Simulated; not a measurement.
## The substitutional impurity Zn_Li in LiF (Fm-3m) at charge +1

How does the lattice of LiF (Fm-3m) respond to Zn_Li at charge +1, and which states lie at the filling edge? The model is a cell of 54 host atoms with 1 Li taken out and 1 Zn put in.

Program: an electronic-structure code. Level of theory: plane-wave PAW DFT, PBEsol; relaxation and single points of a defect supercell at fixed charge in a uniform background. Results are calculated unless marked as measured.

### 1. The starting structure

The cell holds 54 atoms: 26 Li, 27 F and 1 Zn. Cell: a = 8.499 Å, b = 8.499 Å, c = 8.499 Å, α = 60.0°, β = 60.0°, γ = 60.0°. It derives from LiF (space group Fm-3m). Nearest the centre at fractional (0.667, 0.667, 0.333): Zn51 at 0.00 Å, F28 at 2.00 Å, F34 at 2.00 Å, F32 at 2.00 Å, F44 at 2.00 Å, F46 at 2.00 Å, F50 at 2.00 Å, Li13 at 2.83 Å. The cell carries charge +1.

Screening for the image-charge correction: ε∞ = 2.09, ε0 = 9.46, from a response run on this crystal (DFPT, PBEsol) at that run's own cell.

The cell's shortest repeat is 8.5 Å.

### 2. Geometry, PBEsol

Random displacements of about 0.05 Å break the site symmetry at the start, so that the relaxation can reach a distorted minimum if there is one. Forces are taken at one point at (¼, ¼, ¼). The cell holds 1 electron fewer than the neutral one, with a uniform background that keeps it neutral on the whole.

File qp1.relax/input.yaml:

```yaml
crystal:
  lattice:
    - [0.0, 6.00988155, 6.00988155]
    - [6.00988155, 0.0, 6.00988155]
    - [6.00988155, 6.00988155, 0.0]
  atoms:
    - { symbol: Li, position: [0.0, 0.0, 0.0] }
    - { symbol: F, position: [0.16666667, 0.16666667, 0.16666667] }
    - { symbol: Li, position: [0.0, 0.0, 0.33333333] }
    - { symbol: F, position: [0.16666667, 0.16666667, 0.5] }
    - { symbol: Li, position: [0.0, 0.0, 0.66666667] }
    - { symbol: F, position: [0.16666667, 0.16666667, 0.83333333] }
    - { symbol: Li, position: [0.0, 0.33333333, 0.0] }
    - { symbol: F, position: [0.16666667, 0.5, 0.16666667] }
    - { symbol: Li, position: [0.0, 0.33333333, 0.33333333] }
    - { symbol: F, position: [0.16666667, 0.5, 0.5] }
    - { symbol: Li, position: [0.0, 0.33333333, 0.66666667] }
    - { symbol: F, position: [0.16666667, 0.5, 0.83333333] }
    - { symbol: Li, position: [0.0, 0.66666667, 0.0] }
    - { symbol: F, position: [0.16666667, 0.83333333, 0.16666667] }
    - { symbol: Li, position: [0.0, 0.66666667, 0.33333333] }
    - { symbol: F, position: [0.16666667, 0.83333333, 0.5] }
    - { symbol: Li, position: [0.0, 0.66666667, 0.66666667] }
    - { symbol: F, position: [0.16666667, 0.83333333, 0.83333333] }
    - { symbol: Li, position: [0.33333333, 0.0, 0.0] }
    - { symbol: F, position: [0.5, 0.16666667, 0.16666667] }
    - { symbol: Li, position: [0.33333333, 0.0, 0.33333333] }
    - { symbol: F, position: [0.5, 0.16666667, 0.5] }
    - { symbol: Li, position: [0.33333333, 0.0, 0.66666667] }
    - { symbol: F, position: [0.5, 0.16666667, 0.83333333] }
    - { symbol: Li, position: [0.33333333, 0.33333333, 0.0] }
    - { symbol: F, position: [0.5, 0.5, 0.16666667] }
    - { symbol: Li, position: [0.33333333, 0.33333333, 0.33333333] }
    - { symbol: F, position: [0.5, 0.5, 0.5] }
    - { symbol: Li, position: [0.33333333, 0.33333333, 0.66666667] }
    - { symbol: F, position: [0.5, 0.5, 0.83333333] }
    - { symbol: Li, position: [0.33333333, 0.66666667, 0.0] }
    - { symbol: F, position: [0.5, 0.83333333, 0.16666667] }
    - { symbol: Li, position: [0.33333333, 0.66666667, 0.33333333] }
    - { symbol: F, position: [0.5, 0.83333333, 0.5] }
    - { symbol: Li, position: [0.33333333, 0.66666667, 0.66666667] }
    - { symbol: F, position: [0.5, 0.83333333, 0.83333333] }
    - { symbol: Li, position: [0.66666667, 0.0, 0.0] }
    - { symbol: F, position: [0.83333333, 0.16666667, 0.16666667] }
    - { symbol: Li, position: [0.66666667, 0.0, 0.33333333] }
    - { symbol: F, position: [0.83333333, 0.16666667, 0.5] }
    - { symbol: Li, position: [0.66666667, 0.0, 0.66666667] }
    - { symbol: F, position: [0.83333333, 0.16666667, 0.83333333] }
    - { symbol: Li, position: [0.66666667, 0.33333333, 0.0] }
    - { symbol: F, position: [0.83333333, 0.5, 0.16666667] }
    - { symbol: Li, position: [0.66666667, 0.33333333, 0.33333333] }
    - { symbol: F, position: [0.83333333, 0.5, 0.5] }
    - { symbol: Li, position: [0.66666667, 0.33333333, 0.66666667] }
    - { symbol: F, position: [0.83333333, 0.5, 0.83333333] }
    - { symbol: Li, position: [0.66666667, 0.66666667, 0.0] }
    - { symbol: F, position: [0.83333333, 0.83333333, 0.16666667] }
    - { symbol: Zn, position: [0.66666667, 0.66666667, 0.33333333] }
    - { symbol: F, position: [0.83333333, 0.83333333, 0.5] }
    - { symbol: Li, position: [0.66666667, 0.66666667, 0.66666667] }
    - { symbol: F, position: [0.83333333, 0.83333333, 0.83333333] }
  host:
    repeats: [3, 3, 3]
    atoms:
      - { symbol: Li, position: [0.0, 0.0, 0.0] }
      - { symbol: F, position: [0.5, 0.5, 0.5] }
total_charge: 1
basis:
  ecutwfc: 420
  xc_grid: 2
hamiltonian:
  xc: pbesol
  pseudopotentials: { kind: paw, paw: { folder: soft_1 }, xc_functional: pbe }
kpoints:
  mp_grid: { grid: [1, 1, 1], shift: [0.25, 0.25, 0.25] }
scf:
  occupations: { method: fixed }
  max_iter: 60
output:
  forces: true
  charged_corrections:
    epsilon: 2.09
    static_epsilon: 9.46
    defect_position: [0.666667, 0.666667, 0.333333]
relax:
  f_tol: 0.02
  max_steps: 80
  random_displacement: { amplitude: 0.05, seed: 1928 }
checkpoint:
  write: "../qp1.relax.run"
  compress: false
  write_wavefunctions: true
  write_every: 100000
```

Command:

```bash
dft run input.yaml --threads 4 --pin off --max-ram 7536MiB --backend cpu --events-out ev --progress --plain --runs-dir out
```

Numbers of over 12 decimals in the logs are rounded to 6 here.

Output:

```text
[... repeated set-up lines and file paths are left out, and long positions are rounded to six places ...]
Engine: dft, aarch64-unknown-linux-gnu
Pseudopotentials: kind: paw
Pseudopotential: Li, paw, valence charge 3, recommended cutoff 420 eV (normal), soft_1/Li.paw
Pseudopotential: F, paw, valence charge 7, recommended cutoff 420 eV (normal), soft_1/F.paw
Pseudopotential: Zn, paw, valence charge 12, recommended cutoff 420 eV (normal), soft_1/Zn.paw
Functional definition: PBEsol
  exchange = pbesol_x
  correlation = pbesol_c
Crystal: 54 atoms, lattice volume = 434.138 Å³
Basis set: ecut = 420 eV, 8441 PW (Γ), exchange–correlation on 120×120×120 points (8 copies of the dense FFT grid, shifted against one another)
Bands: 193, of which v1, the nominal top of the filled ones, is band 139 counted from 1 (138 counted from 0)
Symmetry: 1 space group operations
k-points: 1
Non-local potential: Li, projectors of the file, l = 0: 3, l = 1: 2, l = 2: 1
Non-local potential: F, projectors of the file, l = 0: 2, l = 1: 2, l = 2: 1
Non-local potential: Zn, projectors of the file, l = 0: 2, l = 1: 2, l = 2: 3, l = 3: 1
PAW form: soft (Blöchl's): semilocal exchange-correlation on the pseudo side does not see the compensation charge
PAW frozen core: F, regenerated for the run's functional, and the local potential with it (the file was generated under x = pbe(κ = 0.804, μ = 0.219515), c = pbe(β = 0.066725))
PAW frozen core: Zn, regenerated for the run's functional, and the local potential with it (the file was generated under x = pbe(κ = 0.804, μ = 0.219515), c = pbe(β = 0.066725))
PAW one-centre angular grid: Li, 110 points (default); XC on 64 Gauss nodes
PAW one-centre angular grid: F, 110 points (default); XC on 64 Gauss nodes
PAW one-centre angular grid: Zn, 590 points (default); XC on 64 Gauss nodes
Initial density: superposition of atomic densities (chi_scale 0.1, normalization cell, long waves kept (reshape's long-wave potential 0.57 eV rms))
Initial wavefunctions: pseudopotential atomic-orbital guess
Functional: x = pbesol(κ = 0.804, μ = 0.123457), c = pbesol(β = 0.046)
SCF iter   1: F=—  HF=-30261.997572 eV  |F-HF|=—  |Δ(HF+E_count)|=         —  Δρ=1.03e-1  dr2=2.72e1  ethr=3.10e-3  ⟨swp⟩=5.0  Hψ=715  notcnv=0  defer=51
preconditioner: auto → Resta (q_TF=auto, 2.533 Å⁻¹)  ε∞=2.8  [insulator: Δε(μ)=5.088 eV  Ē_g=19.924 eV  n_scr=112 (ndim 8)  ℏωp=26.8 eV  f_vac=0.000  ε∞_Penn≈2.8]
SCF iter   2: F=—  HF=-30256.383627 eV  |F-HF|=—  |Δ(HF+E_count)|=    5.61e0  Δρ=3.74e-2  dr2=3.52e0  ethr=3.10e-3  ⟨swp⟩=4.0  Hψ=385  notcnv=0  defer=51
SCF iter   3: F=—  HF=-30256.327895 eV  |F-HF|=—  |Δ(HF+E_count)|=   5.57e-2  Δρ=1.81e-2  dr2=9.55e-1  ethr=1.27e-3  ⟨swp⟩=2.0  Hψ=289  notcnv=0  defer=52
SCF iter   4: F=—  HF=-30256.538778 eV  |F-HF|=—  |Δ(HF+E_count)|=   2.11e-1  Δρ=7.16e-3  dr2=1.07e-1  ethr=3.43e-4  ⟨swp⟩=3.0  Hψ=291  notcnv=0  defer=52
SCF iter   5: F=—  HF=-30256.586623 eV  |F-HF|=—  |Δ(HF+E_count)|=   4.78e-2  Δρ=5.77e-3  dr2=7.63e-2  ethr=3.85e-5  ⟨swp⟩=3.0  Hψ=291  notcnv=0  defer=52
SCF iter   6: F=—  HF=-30256.561258 eV  |F-HF|=—  |Δ(HF+E_count)|=   2.54e-2  Δρ=1.54e-3  dr2=4.11e-3  ethr=2.75e-5  ⟨swp⟩=2.0  Hψ=250  notcnv=0  defer=52
SCF iter   7: F=—  HF=-30256.561954 eV  |F-HF|=—  |Δ(HF+E_count)|=   6.97e-4  Δρ=3.04e-4  dr2=2.28e-4  ethr=1.48e-6  ⟨swp⟩=3.0  Hψ=237  notcnv=0  defer=50
SCF iter   8: F=—  HF=-30256.561992 eV  |F-HF|=—  |Δ(HF+E_count)|=   3.73e-5  Δρ=2.20e-4  dr2=1.02e-4  ethr=8.20e-8  ⟨swp⟩=2.0  Hψ=262  notcnv=0  defer=51
SCF iter   9: F=-30256.561969 eV  HF=-30256.561972 eV  |F-HF|=2.98e-6  |Δ(HF+E_count)|=   2.01e-5  Δρ=4.56e-5  dr2=4.60e-6  ethr=3.60e-9  ⟨swp⟩=3.0  Hψ=643  notcnv=0
SCF 1 converged in 9 iterations: F = -30256.561969 eV  dr2 = 4.60e-6
  greatest PAW one-centre occupation: 1.000 electrons in one spin orbital (limit 2), on the Li atom at site 12 (counted from 0), in its partial waves of l = 0
relax step   1: F+E_penalty+E_count = -30256.56196867 eV  Δ(F+E_penalty+E_count) = +0.000e0 eV  max|allowed force component| = 7.613e-1 eV/Å  Δτ_max = 0.0000 Å  (9 SCF iters, dr2 threshold 1.00e-5 eV, accepted)
[... the SCF cycles and remarks between the steps are left out from here to the last step ...]
relax step   2: F+E_penalty+E_count = -30257.02236028 eV  Δ(F+E_penalty+E_count) = -4.604e-1 eV  max|allowed force component| = 4.183e-1 eV/Å  Δτ_max = 0.0536 Å  (6 SCF iters, dr2 threshold 3.62e-5 eV, accepted)
relax step   3: F+E_penalty+E_count = -30257.29571135 eV  Δ(F+E_penalty+E_count) = -2.734e-1 eV  max|allowed force component| = 4.489e-2 eV/Å  Δτ_max = 0.0846 Å  (6 SCF iters, dr2 threshold 1.09e-5 eV, accepted)
SCF iter   1: F=—  HF=-30257.295965 eV  |F-HF|=—  |Δ(HF+E_count)|=         —  Δρ=1.18e-3  dr2=1.84e-3  ethr=1.35e-5  ⟨swp⟩=5.0  Hψ=383  notcnv=0  defer=52
SCF iter   2: F=—  HF=-30257.296351 eV  |F-HF|=—  |Δ(HF+E_count)|=   3.86e-4  Δρ=6.10e-4  dr2=5.57e-4  ethr=6.63e-7  ⟨swp⟩=1.0  Hψ=201  notcnv=0  defer=52
SCF iter   3: F=—  HF=-30257.296547 eV  |F-HF|=—  |Δ(HF+E_count)|=   1.96e-4  Δρ=1.40e-4  dr2=5.15e-5  ethr=2.01e-7  ⟨swp⟩=2.0  Hψ=235  notcnv=0  defer=46
SCF iter   4: F=—  HF=-30257.296880 eV  |F-HF|=—  |Δ(HF+E_count)|=   3.33e-4  Δρ=3.67e-5  dr2=3.51e-6  ethr=1.85e-8  ⟨swp⟩=2.0  Hψ=261  notcnv=0  defer=45
SCF iter   5: F=—  HF=-30257.296881 eV  |F-HF|=—  |Δ(HF+E_count)|=   9.00e-7  Δρ=1.23e-5  dr2=3.53e-7  ethr=1.26e-9  ⟨swp⟩=2.0  Hψ=261  notcnv=0  defer=45
SCF iter   6: F=-30257.296881 eV  HF=-30257.296881 eV  |F-HF|=2.16e-8  |Δ(HF+E_count)|=   9.62e-8  Δρ=3.98e-6  dr2=4.17e-8  ethr=3.60e-11  ⟨swp⟩=4.0  Hψ=549  notcnv=0
SCF 4 converged in 6 iterations: F = -30257.296881 eV  dr2 = 4.17e-8
relax step   4: F+E_penalty+E_count = -30257.29688050 eV  Δ(F+E_penalty+E_count) = -1.169e-3 eV  max|allowed force component| = 1.818e-2 eV/Å  Δτ_max = 0.0116 Å  (6 SCF iters, accepted)
NSCF: frozen V_eff on 1 k-points
the band table was solved once a step of the walk had ended and its energy, with any forces and stress, was formed, with the checks that follow a solve (943 applications of the Hamiltonian). They found nothing against the state; [...]
SCF converged after 6 iterations
Free energy (F): -30257.296881 eV
Harris-Foulkes:  -30257.296881 eV  (|F-HF|=2.16e-8)
Internal energy: -30257.296881 eV  (E = F + TS)
E sigma→0 (E₀):  -30257.296881 eV
Fermi energy:    1.691004 eV
--- Per-component energies (eV) ---
  E_band       = -2996.467521
  E_kinetic    = 5944.737918
  E_local      = -19491.964263  (includes V_loc(G=0)·N_el)
  E_nonlocal   = 2689.014455
  E_hartree    = 6853.708821
  E_xc         = -2377.667031
  E_vxc        = -3022.458296  (∫ρ·V_xc dr)
  E_paw        = -7806.136152  (= ΣΔE_a)
  E_vpaw       = -2823.235128  (= ΣTr[D̂ρ^β])
  E_aug_tail   = 0.025435  (compensation charges beyond the density's cutoff)
  E_ewald      = -16070.959371
  E_core_change = 1.943308  (= ΣΔE_core)
  E_smearing   = -0.000000  (= −TS)
  E_closure    = -0.000000  (closes the sum)
  E_deformation_potential = 15.946841  (in the stress; not in F)
  Σ components = -30257.296881   (vs F -30257.296881, Δ=0.00e0)
--- Forces (eV/Å), atoms counted from 1 ---
  atom   1  Li     0.00046315     0.00047285    -0.00191897
  atom   2  F     -0.00074278    -0.00156682    -0.00058724
  [... 25 atoms left out ...]
  atom  28  F      0.01812166     0.01277025    -0.00631507
  [... 3 atoms left out ...]
  atom  32  F      0.01271265    -0.00599155     0.01371629
  [... 1 atom left out ...]
  atom  34  F      0.00629187    -0.01220366    -0.01818468
  atom  35  Li    -0.00167081     0.00029601     0.00144700
  [... 8 atoms left out ...]
  atom  44  F     -0.00607196     0.01151124     0.01754677
  [... 1 atom left out ...]
  atom  46  F     -0.01165449     0.00663738    -0.01359831
  atom  47  Li     0.00056956    -0.00061785     0.00152599
  [... 2 atoms left out ...]
  atom  50  F     -0.01782388    -0.01322959     0.00593138
  atom  51  Zn    -0.00033371     0.00065783     0.00008716
  [... 1 atom left out ...]
  atom  53  Li    -0.00113643    -0.00060954    -0.00055231
  [... 1 atom left out ...]
  max |Σ_I F_I| component: 1.66e-4 eV/Å
--- Charged-cell corrections in eV (Makov–Payne, q = +1.000 e, ε = 9.460) ---
  F (periodic)     = -30257.296881  (uncorrected; the corrections below are reported, never added to it)
  E_corr1          = +0.290309  (monopole, q²α_M/2εL)
  F Makov-Payne    = -30257.006571  (F + E_corr1; no measured alignment; for a localised charge, not one spread in a band: unchecked)
  no potential alignment in this run, which stands beside a crystal: run the host's input off dft write-host-input, and read the two finished runs by dft place-levels (neither reads a slab, a wire or a sheet, whose cell leaves a vacuum)
--- Band table (eV) ---
  k-point 0: bands = ["-38.7864", "-38.7655", "-38.7642", "-38.7637", [... 185 left out ...] "18.6709", "18.7257", "18.7261", "19.1799"]
--- Relaxed structure (4 steps of the walk, 4 accepted, 0 SCFs on fresh bases) ---
  F+E_penalty+E_count = -30257.29688050 eV   max|allowed force component| = 1.818e-2 eV/Å
  atoms:
    - { symbol: Li, position: [0.002553, 0.003177, -0.002589] }
    - { symbol: F, position: [0.166472, 0.167018, 0.166308] }
    [... 25 atoms left out ...]
    - { symbol: F, position: [0.499408, 0.499784, 0.499471] }
    [... 3 atoms left out ...]
    - { symbol: F, position: [0.499235, 0.833215, 0.166321] }
    [... 1 atom left out ...]
    - { symbol: F, position: [0.500340, 0.834368, 0.500413] }
    - { symbol: Li, position: [0.323673, 0.667084, 0.676154] }
    [... 8 atoms left out ...]
    - { symbol: F, position: [0.832562, 0.499726, 0.166417] }
    [... 1 atom left out ...]
    - { symbol: F, position: [0.833640, 0.500860, 0.500487] }
    - { symbol: Li, position: [0.666465, 0.324270, 0.676081] }
    [... 2 atoms left out ...]
    - { symbol: F, position: [0.833492, 0.834311, 0.167358] }
    - { symbol: Zn, position: [0.666433, 0.667067, 0.333401] }
    [... 1 atom left out ...]
    - { symbol: Li, position: [0.666705, 0.667355, 0.676092] }
    [... 1 atom left out ...]
```

The job ended after 17 s (4 threads of Arm Neoverse V1, shared host; peak memory 0.84 GiB; 62 s of CPU time).

Step by step:

```csv
step,energy less that of the first step (eV),largest force component (eV/Å)
1,0.0000,0.7613
2,-0.4604,0.4183
3,-0.7337,0.0449
4,-0.7349,0.0182
```

The atoms that moved most (Å, from the sites as typed, ahead of the random displacement, the mean shift of all atoms taken out):

```csv
atom,dx,dy,dz,length
Li45,-0.058,-0.003,-0.058,0.082
Li39,0.058,0.003,0.058,0.082
Li49,-0.058,-0.058,-0.004,0.082
Li53,0.058,0.058,0.003,0.082
Li15,0.004,0.058,0.058,0.082
Li33,-0.003,-0.058,-0.058,0.082
Li37,0.000,-0.057,0.057,0.080
Li21,0.057,-0.056,0.000,0.080
```

The largest force component ends at 0.0182 eV/Å, within the tolerance of 0.02 eV/Å. The energy fell by 0.73 eV, counted from the randomly displaced start.

Neighbours of Zn51 at the end:

```csv
atom,distance (Å)
F32,2.009
F46,2.009
F50,2.009
F28,2.009
F34,2.009
F44,2.009
Li13,2.913
Li47,2.913
Li21,2.913
Li37,2.913
Li35,2.913
Li9,2.913
Li33,2.915
Li49,2.915
Li15,2.915
Li39,2.915
```

(Part 1 of 2 ends here.)

[Logs are printed without paths, hosts, clocks, repeated set-up lines and the standing remarks that a program may print on its own settings, such as how far it seeks lower states.]

[Hosts, paths, dates, database ids (printed as entryN), source tags and the programs' standing remarks are cut or masked in the printed files.]

[A defect's name tells the site on which it was built; relaxed atoms can leave that site.]

[For some hosts the program warned that the k-mesh of the response run may be too coarse for force constants and the static dielectric constant; such warnings are not shown here.]
